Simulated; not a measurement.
## Charge state +1 of V_K in K2TiF6 (P-3m1)

How does the lattice of K2TiF6 (P-3m1) respond to V_K at charge +1, and which states lie at the filling edge? The model is a cell of 54 host atoms with 1 K taken out.

Main program and level: unnamed code; plane-wave PAW DFT, PBEsol and r2SCAN; relaxation and single points of a defect supercell at fixed charge in a uniform background.

### Step 1. Starting point

The cell holds 53 atoms: 11 K, 6 Ti and 36 F. Its edges and angles: a = 9.892 Å, b = 9.892 Å, c = 9.271 Å, α = 90.0°, β = 90.0°, γ = 120.0°. It derives from K2TiF6 (space group P-3m1). Nearest the centre at fractional (0.667, 0.667, 0.650): F44 at 2.81 Å, F37 at 2.81 Å, F41 at 2.81 Å, F51 at 2.88 Å, F50 at 2.88 Å, F46 at 2.88 Å, F47 at 2.88 Å, F49 at 2.88 Å. The cell carries charge +1.

Known beforehand: the electronic dielectric constant, (2.35, 2.35, 2.30), and the static one, (9.46, 9.46, 10.69), from a response run on this crystal (DFPT, PBEsol) at that run's own cell.

The cell's shortest repeat is 9.3 Å.

### Step 2. Geometry, PBEsol

Each atom starts 0.05 Å or so off its site in a random direction: a symmetric start keeps its symmetry, and would miss off-centre moves and Jahn–Teller distortions. Forces are taken at one point at (¼, ¼, ¼). The cell holds 1 electron fewer than the neutral one, with a uniform background that keeps it neutral on the whole.

A first try with fixed occupations did not converge (100 cycles in all, 95 s). This run has a Fermi–Dirac width of 0.01 eV.

Contents of qp1.relax_smeared/input.yaml:

```yaml
crystal:
  lattice:
    - [8.56710139, 4.94621829, 0.0]
    - [-8.56710139, 4.94621829, 0.0]
    - [0.0, 0.0, 9.27079575]
  atoms:
    - { symbol: K, position: [0.0, 0.66666667, 0.34990606] }
    - { symbol: K, position: [0.33333333, 0.33333333, 0.34990606] }
    - { symbol: K, position: [0.66666667, 0.0, 0.34990606] }
    - { symbol: K, position: [0.0, 0.33333333, 0.15009394] }
    - { symbol: K, position: [0.33333333, 0.0, 0.15009394] }
    - { symbol: K, position: [0.66666667, 0.66666667, 0.15009394] }
    - { symbol: Ti, position: [0.0, 0.0, 0.0] }
    - { symbol: Ti, position: [0.33333333, 0.66666667, 0.0] }
    - { symbol: Ti, position: [0.66666667, 0.33333333, 0.0] }
    - { symbol: F, position: [0.15707123, 0.0, 0.38727706] }
    - { symbol: F, position: [0.49040457, 0.66666667, 0.38727706] }
    - { symbol: F, position: [0.8237379, 0.33333333, 0.38727706] }
    - { symbol: F, position: [0.0, 0.15707123, 0.38727706] }
    - { symbol: F, position: [0.33333333, 0.8237379, 0.38727706] }
    - { symbol: F, position: [0.66666667, 0.49040457, 0.38727706] }
    - { symbol: F, position: [0.1762621, 0.50959543, 0.38727706] }
    - { symbol: F, position: [0.50959543, 0.1762621, 0.38727706] }
    - { symbol: F, position: [0.84292877, 0.84292877, 0.38727706] }
    - { symbol: F, position: [0.15707123, 0.15707123, 0.11272294] }
    - { symbol: F, position: [0.49040457, 0.8237379, 0.11272294] }
    - { symbol: F, position: [0.8237379, 0.49040457, 0.11272294] }
    - { symbol: F, position: [0.1762621, 0.66666667, 0.11272294] }
    - { symbol: F, position: [0.50959543, 0.33333333, 0.11272294] }
    - { symbol: F, position: [0.84292877, 0.0, 0.11272294] }
    - { symbol: F, position: [0.0, 0.84292877, 0.11272294] }
    - { symbol: F, position: [0.33333333, 0.50959543, 0.11272294] }
    - { symbol: F, position: [0.66666667, 0.1762621, 0.11272294] }
    - { symbol: K, position: [0.0, 0.66666667, 0.84990606] }
    - { symbol: K, position: [0.33333333, 0.33333333, 0.84990606] }
    - { symbol: K, position: [0.66666667, 0.0, 0.84990606] }
    - { symbol: K, position: [0.0, 0.33333333, 0.65009394] }
    - { symbol: K, position: [0.33333333, 0.0, 0.65009394] }
    - { symbol: Ti, position: [0.0, 0.0, 0.5] }
    - { symbol: Ti, position: [0.33333333, 0.66666667, 0.5] }
    - { symbol: Ti, position: [0.66666667, 0.33333333, 0.5] }
    - { symbol: F, position: [0.15707123, 0.0, 0.88727706] }
    - { symbol: F, position: [0.49040457, 0.66666667, 0.88727706] }
    - { symbol: F, position: [0.8237379, 0.33333333, 0.88727706] }
    - { symbol: F, position: [0.0, 0.15707123, 0.88727706] }
    - { symbol: F, position: [0.33333333, 0.8237379, 0.88727706] }
    - { symbol: F, position: [0.66666667, 0.49040457, 0.88727706] }
    - { symbol: F, position: [0.1762621, 0.50959543, 0.88727706] }
    - { symbol: F, position: [0.50959543, 0.1762621, 0.88727706] }
    - { symbol: F, position: [0.84292877, 0.84292877, 0.88727706] }
    - { symbol: F, position: [0.15707123, 0.15707123, 0.61272294] }
    - { symbol: F, position: [0.49040457, 0.8237379, 0.61272294] }
    - { symbol: F, position: [0.8237379, 0.49040457, 0.61272294] }
    - { symbol: F, position: [0.1762621, 0.66666667, 0.61272294] }
    - { symbol: F, position: [0.50959543, 0.33333333, 0.61272294] }
    - { symbol: F, position: [0.84292877, 0.0, 0.61272294] }
    - { symbol: F, position: [0.0, 0.84292877, 0.61272294] }
    - { symbol: F, position: [0.33333333, 0.50959543, 0.61272294] }
    - { symbol: F, position: [0.66666667, 0.1762621, 0.61272294] }
  host:
    repeats: [1, 1, 2]
    atoms:
      - { symbol: K, position: [0.0, 0.66666667, 0.69981213] }
      - { symbol: K, position: [0.33333333, 0.33333333, 0.69981213] }
      # ... 25 more atoms of the perfect host
total_charge: 1
basis:
  ecutwfc: 420
  xc_grid: 2
hamiltonian:
  xc: pbesol
kpoints:
  mp_grid: { grid: [1, 1, 1], shift: [0.25, 0.25, 0.25] }
scf:
  occupations: { method: fermi_dirac, width: 0.01 }
  max_iter: 100
output:
  forces: true
  charged_corrections:
    epsilon: [2.35, 2.35, 2.3]
    static_epsilon: [9.46, 9.46, 10.69]
    defect_position: [0.666667, 0.666667, 0.650094]
relax:
  f_tol: 0.02
  max_steps: 80
  random_displacement: { amplitude: 0.05, seed: 8946 }
checkpoint:
  write: "../qp1.relax_smeared.run"
  compress: false
  write_wavefunctions: true
  write_every: 100000
```

Run with:

```console
dft run input.yaml --threads 4 --pin off --max-ram 7536MiB --backend cpu --events-out ev --progress --plain --runs-dir out
```

Numbers of over 12 decimals in the logs are rounded to 6 here.

Output:

```text
[... repeated set-up lines and file paths are left out, and long positions are rounded to six places ...]
Engine: dft, aarch64-unknown-linux-gnu
Pseudopotentials: kind: paw
Pseudopotential: K, paw, valence charge 9, recommended cutoff 420 eV (normal), K.paw
Pseudopotential: Ti, paw, valence charge 12, recommended cutoff 420 eV (normal), Ti.paw
Pseudopotential: F, paw, valence charge 7, recommended cutoff 420 eV (normal), F.paw
Functional definition: PBEsol
  exchange = pbesol_x
  correlation = pbesol_c
Crystal: 53 atoms, lattice volume = 785.695 Å³
Basis set: ecut = 420 eV, 15427 PW (Γ), exchange–correlation on 144×144×128 points (8 copies of the dense FFT grid, shifted against one another)
Bands: 264, of which v1, the nominal top of the filled ones, is band 211 counted from 1 (210 counted from 0)
Symmetry: 1 space group operations
k-points: 1
Non-local potential: K, projectors of the file, l = 0: 3, l = 1: 2, l = 2: 2
Non-local potential: Ti, projectors of the file, l = 0: 3, l = 1: 2, l = 2: 3, l = 3: 1
Non-local potential: F, projectors of the file, l = 0: 2, l = 1: 2, l = 2: 1
PAW form: soft (Blöchl's): semilocal exchange-correlation on the pseudo side does not see the compensation charge
PAW frozen core: K, regenerated for the run's functional, and the local potential with it (the file was generated under x = pbe(κ = 0.804, μ = 0.219515), c = pbe(β = 0.066725))
PAW frozen core: Ti, regenerated for the run's functional, and the local potential with it (the file was generated under x = pbe(κ = 0.804, μ = 0.219515), c = pbe(β = 0.066725))
PAW frozen core: F, regenerated for the run's functional, and the local potential with it (the file was generated under x = pbe(κ = 0.804, μ = 0.219515), c = pbe(β = 0.066725))
PAW one-centre angular grid: K, 110 points (default); XC on 64 Gauss nodes
PAW one-centre angular grid: Ti, 590 points (default); XC on 64 Gauss nodes
PAW one-centre angular grid: F, 110 points (default); XC on 64 Gauss nodes
Initial density: superposition of atomic densities (neutral atoms scaled as one to the charged cell's electrons: chi_scale 0, normalization atom), corrected by the library's trained network
Initial wavefunctions: pseudopotential atomic-orbital guess
Functional: x = pbesol(κ = 0.804, μ = 0.123457), c = pbesol(β = 0.046)
SCF iter   1: F=—  HF=-60406.072338 eV  |F-HF|=—  |Δ(HF+E_count)|=         —  Δρ=2.89e-2  dr2=8.52e0  ethr=1.77e-3  ⟨swp⟩=5.0  Hψ=1009  notcnv=0  defer=34
preconditioner: auto → LDOS  [insulator: Δε(μ)=0.026 eV  Ē_g=15.387 eV  σ=0.010 eV  W_gap=0.58  n_scr=198 (ndim 8)  ℏωp=25.6 eV  f_vac=0.107  D(μ)=72.78/eV (n_scr^D=900)  ε∞_Penn≈3.8  β→1.0]
SCF iter   2: F=—  HF=-60407.280657 eV  |F-HF|=—  |Δ(HF+E_count)|=    1.21e0  Δρ=5.65e-2  dr2=2.44e1  ethr=1.77e-3  ⟨swp⟩=3.0  Hψ=746  notcnv=0  defer=37  recentre
SCF iter   3: F=—  HF=-60405.918989 eV  |F-HF|=—  |Δ(HF+E_count)|=    1.36e0  Δρ=2.89e-2  dr2=6.64e0  ethr=1.77e-3  ⟨swp⟩=5.0  Hψ=778  notcnv=0  defer=39
SCF iter   4: F=—  HF=-60405.715016 eV  |F-HF|=—  |Δ(HF+E_count)|=   2.04e-1  Δρ=2.70e-2  dr2=5.55e0  ethr=1.57e-3  ⟨swp⟩=7.0  Hψ=689  notcnv=0  defer=34
SCF iter   5: F=—  HF=-60405.517706 eV  |F-HF|=—  |Δ(HF+E_count)|=   1.97e-1  Δρ=1.97e-2  dr2=3.46e0  ethr=1.32e-3  ⟨swp⟩=2.0  Hψ=232  notcnv=0  defer=34
SCF iter   6: F=—  HF=-60405.394793 eV  |F-HF|=—  |Δ(HF+E_count)|=   1.23e-1  Δρ=1.26e-2  dr2=1.05e0  ethr=8.19e-4  ⟨swp⟩=1.0  Hψ=230  notcnv=0  defer=34
SCF iter   7: F=—  HF=-60405.337349 eV  |F-HF|=—  |Δ(HF+E_count)|=   5.74e-2  Δρ=9.32e-3  dr2=7.16e-1  ethr=2.49e-4  ⟨swp⟩=2.0  Hψ=231  notcnv=0  defer=34
SCF iter   8: F=—  HF=-60405.320416 eV  |F-HF|=—  |Δ(HF+E_count)|=   1.69e-2  Δρ=1.16e-2  dr2=1.32e0  ethr=1.70e-4  ⟨swp⟩=2.0  Hψ=248  notcnv=0  defer=34
SCF iter   9: F=—  HF=-60405.309962 eV  |F-HF|=—  |Δ(HF+E_count)|=   1.05e-2  Δρ=1.07e-2  dr2=1.05e0  ethr=1.70e-4  ⟨swp⟩=1.0  Hψ=304  notcnv=0  defer=34
SCF iter  10: F=—  HF=-60405.302062 eV  |F-HF|=—  |Δ(HF+E_count)|=   7.90e-3  Δρ=7.03e-3  dr2=4.62e-1  ethr=1.70e-4  ⟨swp⟩=2.0  Hψ=232  notcnv=0  defer=34
SCF iter  11: F=—  HF=-60405.285381 eV  |F-HF|=—  |Δ(HF+E_count)|=   1.67e-2  Δρ=3.66e-3  dr2=7.67e-2  ethr=1.10e-4  ⟨swp⟩=1.0  Hψ=230  notcnv=0  defer=34
SCF iter  12: F=—  HF=-60405.281240 eV  |F-HF|=—  |Δ(HF+E_count)|=   4.14e-3  Δρ=2.90e-3  dr2=5.53e-2  ethr=1.82e-5  ⟨swp⟩=2.0  Hψ=248  notcnv=0  defer=34
SCF iter  13: F=—  HF=-60405.280417 eV  |F-HF|=—  |Δ(HF+E_count)|=   8.23e-4  Δρ=2.49e-3  dr2=5.84e-2  ethr=1.31e-5  ⟨swp⟩=2.0  Hψ=248  notcnv=0  defer=34
SCF iter  14: F=—  HF=-60405.278947 eV  |F-HF|=—  |Δ(HF+E_count)|=   1.47e-3  Δρ=1.76e-3  dr2=2.37e-2  ethr=1.31e-5  ⟨swp⟩=2.0  Hψ=248  notcnv=0  defer=34
SCF iter  15: F=—  HF=-60405.278954 eV  |F-HF|=—  |Δ(HF+E_count)|=   6.91e-6  Δρ=2.21e-3  dr2=3.98e-2  ethr=5.61e-6  ⟨swp⟩=2.0  Hψ=248  notcnv=0  defer=34
SCF iter  16: F=—  HF=-60405.278386 eV  |F-HF|=—  |Δ(HF+E_count)|=   5.68e-4  Δρ=1.50e-3  dr2=2.33e-2  ethr=5.61e-6  ⟨swp⟩=1.0  Hψ=230  notcnv=0  defer=34
SCF iter  17: F=—  HF=-60405.278045 eV  |F-HF|=—  |Δ(HF+E_count)|=   3.41e-4  Δρ=7.40e-4  dr2=4.78e-3  ethr=5.51e-6  ⟨swp⟩=1.0  Hψ=230  notcnv=0  defer=34
SCF iter  18: F=—  HF=-60405.278076 eV  |F-HF|=—  |Δ(HF+E_count)|=   3.07e-5  Δρ=1.16e-3  dr2=1.49e-2  ethr=1.13e-6  ⟨swp⟩=1.0  Hψ=230  notcnv=0  defer=34
SCF iter  19: F=—  HF=-60405.277928 eV  |F-HF|=—  |Δ(HF+E_count)|=   1.47e-4  Δρ=6.17e-4  dr2=3.31e-3  ethr=1.13e-6  ⟨swp⟩=1.0  Hψ=230  notcnv=0  defer=34
SCF iter  20: F=—  HF=-60405.277864 eV  |F-HF|=—  |Δ(HF+E_count)|=   6.43e-5  Δρ=4.17e-4  dr2=1.08e-3  ethr=7.85e-7  ⟨swp⟩=1.0  Hψ=230  notcnv=0  defer=34
SCF iter  21: F=—  HF=-60405.277865 eV  |F-HF|=—  |Δ(HF+E_count)|=   8.38e-7  Δρ=3.34e-4  dr2=1.13e-3  ethr=2.56e-7  ⟨swp⟩=1.0  Hψ=230  notcnv=0  defer=34
SCF iter  22: F=—  HF=-60405.277854 eV  |F-HF|=—  |Δ(HF+E_count)|=   1.06e-5  Δρ=1.98e-4  dr2=2.67e-4  ethr=2.56e-7  ⟨swp⟩=1.0  Hψ=230  notcnv=0  defer=34
SCF iter  23: F=—  HF=-60405.277854 eV  |F-HF|=—  |Δ(HF+E_count)|=   2.88e-7  Δρ=1.39e-4  dr2=9.16e-5  ethr=6.32e-8  ⟨swp⟩=1.0  Hψ=230  notcnv=0  defer=34
SCF iter  24: F=—  HF=-60405.277854 eV  |F-HF|=—  |Δ(HF+E_count)|=   2.39e-7  Δρ=1.04e-4  dr2=5.21e-5  ethr=2.17e-8  ⟨swp⟩=1.0  Hψ=230  notcnv=0  defer=34
SCF iter  25: F=—  HF=-60405.277860 eV  |F-HF|=—  |Δ(HF+E_count)|=   6.36e-6  Δρ=1.43e-4  dr2=2.09e-4  ethr=1.23e-8  ⟨swp⟩=1.0  Hψ=230  notcnv=0  defer=34  recentre
SCF iter  26: F=—  HF=-60405.277858 eV  |F-HF|=—  |Δ(HF+E_count)|=   2.37e-6  Δρ=7.09e-5  dr2=3.64e-5  ethr=1.23e-8  ⟨swp⟩=1.0  Hψ=230  notcnv=0  defer=34
[...]
relax step   3: F+E_penalty+E_count = -60405.89450032 eV  Δ(F+E_penalty+E_count) = -1.557e-1 eV  max|allowed force component| = 6.377e-2 eV/Å  Δτ_max = 0.0815 Å  (18 SCF iters, dr2 threshold 3.70e-5 eV, accepted)
relax step   4: F+E_penalty+E_count = -60405.89768104 eV  Δ(F+E_penalty+E_count) = -3.181e-3 eV  max|allowed force component| = 2.797e-2 eV/Å  Δτ_max = 0.0334 Å  (24 SCF iters, accepted)
SCF iter   1: F=—  HF=-60405.899854 eV  |F-HF|=—  |Δ(HF+E_count)|=         —  Δρ=1.36e-3  dr2=1.67e-2  ethr=1.06e-4  ⟨swp⟩=4.0  Hψ=448  notcnv=0  defer=34
SCF iter   2: F=—  HF=-60405.899229 eV  |F-HF|=—  |Δ(HF+E_count)|=   6.25e-4  Δρ=1.09e-3  dr2=4.50e-3  ethr=3.95e-6  ⟨swp⟩=2.0  Hψ=463  notcnv=0  defer=34
SCF iter   3: F=—  HF=-60405.898743 eV  |F-HF|=—  |Δ(HF+E_count)|=   4.86e-4  Δρ=7.15e-4  dr2=4.73e-3  ethr=1.07e-6  ⟨swp⟩=2.0  Hψ=308  notcnv=0  defer=34
SCF iter   4: F=—  HF=-60405.898710 eV  |F-HF|=—  |Δ(HF+E_count)|=   3.28e-5  Δρ=4.88e-4  dr2=2.68e-3  ethr=1.07e-6  ⟨swp⟩=1.0  Hψ=230  notcnv=0  defer=34
SCF iter   5: F=—  HF=-60405.898628 eV  |F-HF|=—  |Δ(HF+E_count)|=   8.18e-5  Δρ=3.29e-4  dr2=1.16e-3  ethr=6.35e-7  ⟨swp⟩=1.0  Hψ=230  notcnv=0  defer=34
SCF iter   6: F=—  HF=-60405.898584 eV  |F-HF|=—  |Δ(HF+E_count)|=   4.44e-5  Δρ=2.25e-4  dr2=5.24e-4  ethr=2.75e-7  ⟨swp⟩=2.0  Hψ=249  notcnv=0  defer=34
SCF iter   7: F=—  HF=-60405.898539 eV  |F-HF|=—  |Δ(HF+E_count)|=   4.48e-5  Δρ=1.62e-4  dr2=3.07e-4  ethr=1.24e-7  ⟨swp⟩=2.0  Hψ=231  notcnv=0  defer=34
SCF iter   8: F=—  HF=-60405.898542 eV  |F-HF|=—  |Δ(HF+E_count)|=   2.88e-6  Δρ=1.05e-4  dr2=1.39e-4  ethr=7.28e-8  ⟨swp⟩=1.0  Hψ=230  notcnv=0  defer=34
SCF iter   9: F=—  HF=-60405.898553 eV  |F-HF|=—  |Δ(HF+E_count)|=   1.13e-5  Δρ=7.60e-5  dr2=6.00e-5  ethr=3.28e-8  ⟨swp⟩=2.0  Hψ=251  notcnv=0  defer=34
SCF iter  10: F=—  HF=-60405.898507 eV  |F-HF|=—  |Δ(HF+E_count)|=   4.61e-5  Δρ=5.29e-5  dr2=3.22e-5  ethr=1.42e-8  ⟨swp⟩=2.0  Hψ=355  notcnv=0  defer=34
SCF iter  11: F=—  HF=-60405.898506 eV  |F-HF|=—  |Δ(HF+E_count)|=   1.22e-6  Δρ=4.04e-5  dr2=1.82e-5  ethr=7.62e-9  ⟨swp⟩=2.0  Hψ=239  notcnv=0  defer=34
SCF iter  12: F=—  HF=-60405.898506 eV  |F-HF|=—  |Δ(HF+E_count)|=   1.60e-7  Δρ=3.13e-5  dr2=9.91e-6  ethr=4.31e-9  ⟨swp⟩=1.0  Hψ=230  notcnv=0  defer=34
SCF iter  13: F=—  HF=-60405.898505 eV  |F-HF|=—  |Δ(HF+E_count)|=   4.48e-7  Δρ=2.30e-5  dr2=5.41e-6  ethr=2.35e-9  ⟨swp⟩=1.0  Hψ=230  notcnv=0  defer=34
SCF iter  14: F=—  HF=-60405.898505 eV  |F-HF|=—  |Δ(HF+E_count)|=   1.14e-7  Δρ=1.73e-5  dr2=3.33e-6  ethr=1.28e-9  ⟨swp⟩=2.0  Hψ=231  notcnv=0  defer=34
SCF iter  15: F=—  HF=-60405.898505 eV  |F-HF|=—  |Δ(HF+E_count)|=   1.30e-7  Δρ=1.20e-5  dr2=1.62e-6  ethr=7.89e-10  ⟨swp⟩=2.0  Hψ=251  notcnv=0  defer=34
SCF iter  16: F=—  HF=-60405.898505 eV  |F-HF|=—  |Δ(HF+E_count)|=   1.81e-8  Δρ=9.83e-6  dr2=1.05e-6  ethr=3.85e-10  ⟨swp⟩=2.0  Hψ=242  notcnv=0  defer=34
SCF iter  17: F=—  HF=-60405.898505 eV  |F-HF|=—  |Δ(HF+E_count)|=   1.11e-8  Δρ=7.90e-6  dr2=6.99e-7  ethr=2.50e-10  ⟨swp⟩=2.0  Hψ=257  notcnv=0  defer=34
SCF iter  18: F=—  HF=-60405.898505 eV  |F-HF|=—  |Δ(HF+E_count)|=   1.79e-8  Δρ=5.94e-6  dr2=3.66e-7  ethr=1.66e-10  ⟨swp⟩=2.0  Hψ=245  notcnv=0  defer=34
SCF iter  19: F=—  HF=-60405.898505 eV  |F-HF|=—  |Δ(HF+E_count)|=   1.06e-8  Δρ=3.97e-6  dr2=1.70e-7  ethr=8.68e-11  ⟨swp⟩=1.0  Hψ=230  notcnv=0  defer=34
SCF iter  20: F=-60405.898505 eV  HF=-60405.898505 eV  |F-HF|=8.55e-8  |Δ(HF+E_count)|=   1.99e-9  Δρ=3.10e-6  dr2=9.61e-8  ethr=2.37e-11  ⟨swp⟩=3.0  Hψ=675  notcnv=0
SCF 5 converged in 20 iterations: F = -60405.898505 eV  dr2 = 9.61e-8
relax step   5: F+E_penalty+E_count = -60405.89850486 eV  Δ(F+E_penalty+E_count) = -8.238e-4 eV  max|allowed force component| = 4.499e-3 eV/Å  Δτ_max = 0.0112 Å  (20 SCF iters, accepted)
NSCF: frozen V_eff on 1 k-points
the band table was solved once a step of the walk had ended and its energy, with any forces and stress, was formed, with the checks that follow a solve (1036 applications of the Hamiltonian). They found nothing against the state; [...]
SCF converged after 20 iterations
Free energy (F): -60405.898505 eV
Harris-Foulkes:  -60405.898505 eV  (|F-HF|=8.55e-8)
Internal energy: -60405.856784 eV  (E = F + TS)
E sigma→0 (E₀):  -60405.877644 eV
Entropy (-TS):   -0.041721 eV (-0.787 meV/atom)
Fermi energy:    1.049571 eV
--- Per-component energies (eV) ---
  E_band       = -4137.236947
  E_kinetic    = 11817.635032
  E_local      = -37387.603741  (includes V_loc(G=0)·N_el)
  E_nonlocal   = 2816.060919
  E_hartree    = 14230.319244
  E_xc         = -4874.320147
  E_vxc        = -6172.929835  (∫ρ·V_xc dr)
  E_paw        = -21456.560882  (= ΣΔE_a)
  E_vpaw       = -3671.109614  (= ΣTr[D̂ρ^β])
  E_aug_tail   = 0.072727  (compensation charges beyond the density's cutoff)
  E_ewald      = -25555.010914
  E_core_change = 3.550978  (= ΣΔE_core)
  E_smearing   = -0.041721  (= −TS)
  E_closure    = -0.000000  (closes the sum)
  E_deformation_potential = 12.705293  (in the stress; not in F)
  Σ components = -60405.898505   (vs F -60405.898505, Δ=0.00e0)
--- Forces (eV/Å), atoms counted from 1 ---
  atom   1  K     -0.00068079     0.00215530    -0.00098523
  atom   2  K     -0.00039335    -0.00047590    -0.00005681
  [... 12 atoms left out ...]
  atom  15  F     -0.00014342     0.00092362    -0.00031975
  [... 21 atoms left out ...]
  atom  37  F     -0.00099597    -0.00111617     0.00001795
  [... 3 atoms left out ...]
  atom  41  F      0.00132231     0.00021079    -0.00101442
  [... 2 atoms left out ...]
  atom  44  F      0.00062677     0.00004141    -0.00053693
  [... 1 atom left out ...]
  atom  46  F     -0.00020807    -0.00056087     0.00061452
  atom  47  F     -0.00089579     0.00085430    -0.00099216
  [... 1 atom left out ...]
  atom  49  F      0.00049909    -0.00017070     0.00084935
  atom  50  F     -0.00021963     0.00064181    -0.00043210
  atom  51  F      0.00054486    -0.00075734    -0.00069259
  atom  52  F     -0.00089742     0.00032331    -0.00064989
  [... 1 atom left out ...]
  max |Σ_I F_I| component: 6.18e-5 eV/Å
--- Charged-cell corrections in eV (Makov–Payne, q = +1.000 e, ε = [9.460, 9.460, 10.690]) ---
  F (periodic)     = -60405.898505  (uncorrected; the corrections below are reported, never added to it)
  E_corr1          = +0.226330  (monopole, q²α_M/2ε̄L, of the cell on which ε is isotropic)
  F Makov-Payne    = -60405.672174  (F + E_corr1; no measured alignment; for a localised charge, not one spread in a band: unchecked)
  no potential alignment in this run, which stands beside a crystal: run the host's input off dft write-host-input, and read the two finished runs by dft place-levels (neither reads a slab, a wire or a sheet, whose cell leaves a vacuum)
--- Band table (eV) ---
  k-point 0: bands = ["-53.7591", "-53.7564", "-53.7563", "-53.7439", [... 256 left out ...] "12.7223", "12.7418", "12.8018", "12.8155"]
--- Relaxed structure (5 steps of the walk, 5 accepted, 0 SCFs on fresh bases) ---
  F+E_penalty+E_count = -60405.89850486 eV   max|allowed force component| = 4.499e-3 eV/Å
  atoms:
    - { symbol: K, position: [-0.003723, 0.666297, 0.353394] }
    - { symbol: K, position: [0.335552, 0.336070, 0.352981] }
    [... 12 atoms left out ...]
    - { symbol: F, position: [0.666167, 0.483603, 0.380999] }
    [... 21 atoms left out ...]
    - { symbol: F, position: [0.484529, 0.666826, 0.895064] }
    [... 3 atoms left out ...]
    - { symbol: F, position: [0.665885, 0.485175, 0.895364] }
    [... 2 atoms left out ...]
    - { symbol: F, position: [0.847185, 0.847946, 0.895338] }
    [... 1 atom left out ...]
    - { symbol: F, position: [0.483679, 0.828240, 0.609807] }
    - { symbol: F, position: [0.827505, 0.484252, 0.610106] }
    [... 1 atom left out ...]
    - { symbol: F, position: [0.503591, 0.322033, 0.609278] }
    - { symbol: F, position: [0.848058, 0.010766, 0.609493] }
    - { symbol: F, position: [0.010063, 0.848753, 0.609764] }
    - { symbol: F, position: [0.321325, 0.504306, 0.609561] }
    [... 1 atom left out ...]
```

Run time: 3 min. Hardware: 4 threads of Arm Neoverse N1, shared host; peak memory 1.5 GiB.

The steps of the relaxation:

```csv
step,energy less that of the first step (eV),largest force component (eV/Å)
1,0.0000,1.5108
2,-0.4609,0.7695
3,-0.6166,0.0638
4,-0.6198,0.0280
5,-0.6206,0.0045
```

The atoms that moved most (Å, from the sites as typed, ahead of the random displacement, the mean shift of all atoms taken out):

```csv
atom,dx,dy,dz,length
K29,0.000,0.207,-0.134,0.247
K28,-0.179,-0.103,-0.132,0.245
K30,0.178,-0.103,-0.133,0.245
F49,0.051,-0.081,-0.036,0.102
F52,-0.052,-0.081,-0.034,0.102
F50,-0.043,0.083,-0.034,0.100
F51,0.042,0.083,-0.032,0.098
F18,0.000,0.073,-0.064,0.097
```

The largest force component ends at 0.0045 eV/Å, within the tolerance of 0.02 eV/Å. The energy fell by 0.62 eV, counted from the randomly displaced start.

The atoms nearest to the centre after the run:

```csv
atom,distance (Å)
F44,2.893
F41,2.895
F37,2.899
F47,2.966
F51,2.967
F50,2.973
F46,2.977
F49,2.978
F52,2.984
```

(Continued in part 2 of 2.)

[Logs are printed without paths, hosts, clocks, repeated set-up lines and the standing remarks that a program may print on its own settings, such as how far it seeks lower states.]

[Hosts, paths, dates, database ids (printed as entryN), source tags and the programs' standing remarks are cut or masked in the printed files.]

[A defect's name tells the site on which it was built; relaxed atoms can leave that site.]

[For some hosts the program warned that the k-mesh of the response run may be too coarse for force constants and the static dielectric constant; such warnings are not shown here.]
